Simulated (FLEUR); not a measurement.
Entries from a set of simulations; values are calculated unless marked as measured.

## Collinear magnetic orders of NiI2 with FLEUR

It takes space group R-3m (No. 166, trigonal). The conventional cell has a = 3.892 Å, b = 3.892 Å, c = 19.634 Å, α = 90.00°, β = 90.00°, γ = 120.00°. Ni has 6 I at 2.78 Å nearest. Nearest to I lie 3 Ni at 2.78 Å. Farther neighbours and most contacts between anions are not listed.

```xyz
3
Lattice="1.9460 1.1235 6.5447 -1.9460 1.1235 6.5447 0.0000 -2.2470 6.5447" Properties=species:S:1:pos:R:3 pbc="T T T"
Ni    0.0000    0.0000    0.0000
I     0.0000    0.0000    4.9085
I     0.0000    0.0000   14.7255
```

```yaml
method: PBE with U = 6 eV on Ni d; all-electron FLAPW, Dirac cores, scalar-relativistic bands
program: FLEUR MaX-R8.1
settings_of_one_run: kmax 3.6 1/bohr, gmax 10.8 1/bohr, muffin tin radii Ni: 2.56, I: 2.56 bohr, lmax Ni: [10, 8], I: [10, 8], hist occupations, smearing width 0.05 eV, mixer Anderson, mixing 0.05, max iterations 120, stop 0.0001 me/bohr³, collinear spin, 8×8×8 k-mesh, double counting FLL, mesh matched on, starting moments 2 0 0 μB
cost: 3 runs, 15 min in all on 4 MPI ranks of Intel Xeon 6975P-C (Granite Rapids), shared host (the runs of this entry)
notes: The database entry behind the starting cell differs from later determinations by our own check (an axis about 0.9 % short against later determinations). The run is spin-polarised, with a total moment of 2.00 μB a cell. Only 3 starts were tried; other patterns of signs, canted and longer-period orders were not.
lowest_state_found: ferromagnetic (initial ferro +)
largest_site_spin_moment: 1.57 μB
next_finished_state: antiferromagnetic, 0.771 meV a seeded atom higher
spinless_run_over_the_lowest_under_a_u_no_clean_measure_of_the_moments: 1618 meV a seeded atom
```

The lowest state found is ferromagnetic, reached from the start ferro +, with moments up to 1.57 μB. The two lowest states lie so close that the mesh, the functional or spin–orbit coupling could swap them.

[Logs and program files are shortened in this print: banners, set-up blocks, solver, clock and traceback lines can be left out without a mark of their own.]

[Logs are printed without paths, hosts, clocks, repeated set-up lines and the standing remarks that a program may print on its own settings, such as how far it seeks lower states.]

[Hosts, paths, dates, database ids (printed as entryN), source tags and the programs' standing remarks are cut or masked in the printed files.]

[Where a cell is said to come from a database of computed structures, the database is the Materials Project.]
